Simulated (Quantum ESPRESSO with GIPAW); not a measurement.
# Working through the 19F shielding tensor of BaAlBO3F2

A GIPAW calculation (PBEsol, plane-wave PAW, Quantum ESPRESSO with GIPAW in a patched development version; no macroscopic shape term) gives this shielding tensor, in ppm and Cartesian axes, for one F site of BaAlBO3F2 (atom 5; bound to AlBa3; site symmetry 3):

```
    231.98       -1.33        0.00
      1.33      231.98        0.00
      0.00        0.00      217.28
```

The cell is the P-62c form of a database entry, atoms relaxed, static and at 0 K, with no spin-orbit coupling beside its heavy atoms.

Reference lines, from the same functional and files: 19F: δ = (90.6 − σ) / 1.258, zero at CFCl3, fitted to 14 measured values, from BaF2, BaLiF3, CdF2, InF3, K3YF6, KF, LiF, MgF2 and NaF and others, with a scatter of 7.1 ppm r.m.s. (CaF2 and ScF3 fall off this line, as semilocal functionals put their cations' empty d or f shells too low, and are left out), on σ without the shape term. Kinds of site that fitted badly were split off after the misses were seen, so the scatter is that of the points kept.

**Task.** Find the isotropic shielding, the principal values, span and skew, and the reduced anisotropy and asymmetry, and turn them into shifts.

1. The isotropic value is a third of the trace: (231.98 + 231.98 + 217.28) / 3 = 227.1 ppm.

2. Line positions depend to first order on the symmetric part alone, (σ + σᵀ)/2. The antisymmetric part, at most 1.3 ppm here, drops out. Less the isotropic value, the symmetric part is

```
      4.90        0.00        0.00
      0.00        4.90        0.00
      0.00        0.00       -9.80
```

3. For this traceless matrix D, let p = tr(D²)/6 = 24.01 and q = det(D)/2 = -117.6. With φ = arccos(q / p^(3/2)) / 3 = 60.00°, the eigenvalues are 2√p cos(φ + 120°·m): 4.9, 4.9 and -9.8. So σ11 = 217.3, σ22 = 232.0 and σ33 = 232.0 ppm.

4. Span Ω = σ33 − σ11 = 14.7 ppm. Skew κ = 3(σ_iso − σ22)/Ω = -1.00.

5. In the Haeberlen order, zz is the value farthest from σ_iso (217.3), yy the nearest (232.0). The reduced anisotropy is σ_zz − σ_iso = -9.8 ppm and η = (σ_yy − σ_xx)/(σ_zz − σ_iso) = 0.00. η = 0 and κ = ±1 follow from the axis through the site.

6. On the shift scale δ = (90.6 − σ) / 1.258: δ_iso = -108.6 ppm, δ11 = -100.8, δ22 = -112.5, δ33 = -112.5 ppm. From the shielding alone, a static powder pattern of a rigid site has its edges at δ11 and δ33 and its peak at δ22; dipolar couplings among these abundant spins would blur it. The line's scatter, 7.1 ppm, is the least error to expect on δ_iso. The slope was fitted to isotropic values, so its use on principal values is an assumption.

Wall times in the study that this comes from, which may hold more runs than are used here (PBEsol, BaAlBO3F2, 16 atoms, k-mesh 4×4×2, cutoff 55 Ry), all on 4 MPI ranks of Arm Neoverse V1, shared host:

| program | run | wall time |
| --- | --- | --- |
| Quantum ESPRESSO's pw.x | SCF | 2.4 min |
| Quantum ESPRESSO's gipaw.x | NMR shieldings | 14 min |

Each time is that of one step. Some steps read the files of earlier runs, which need not all be listed here.

[Banner, clock, file and message-heading lines were taken out of the pw.x and gipaw.x logs.]

[Logs are printed without paths, hosts, clocks, repeated set-up lines and the standing remarks that a program may print on its own settings, such as how far it seeks lower states.]

[Hosts, paths, dates, database ids (printed as entryN), source tags and the programs' standing remarks are cut or masked in the printed files.]

[This study's Quantum ESPRESSO runs used a patched development version (8.0dev).]
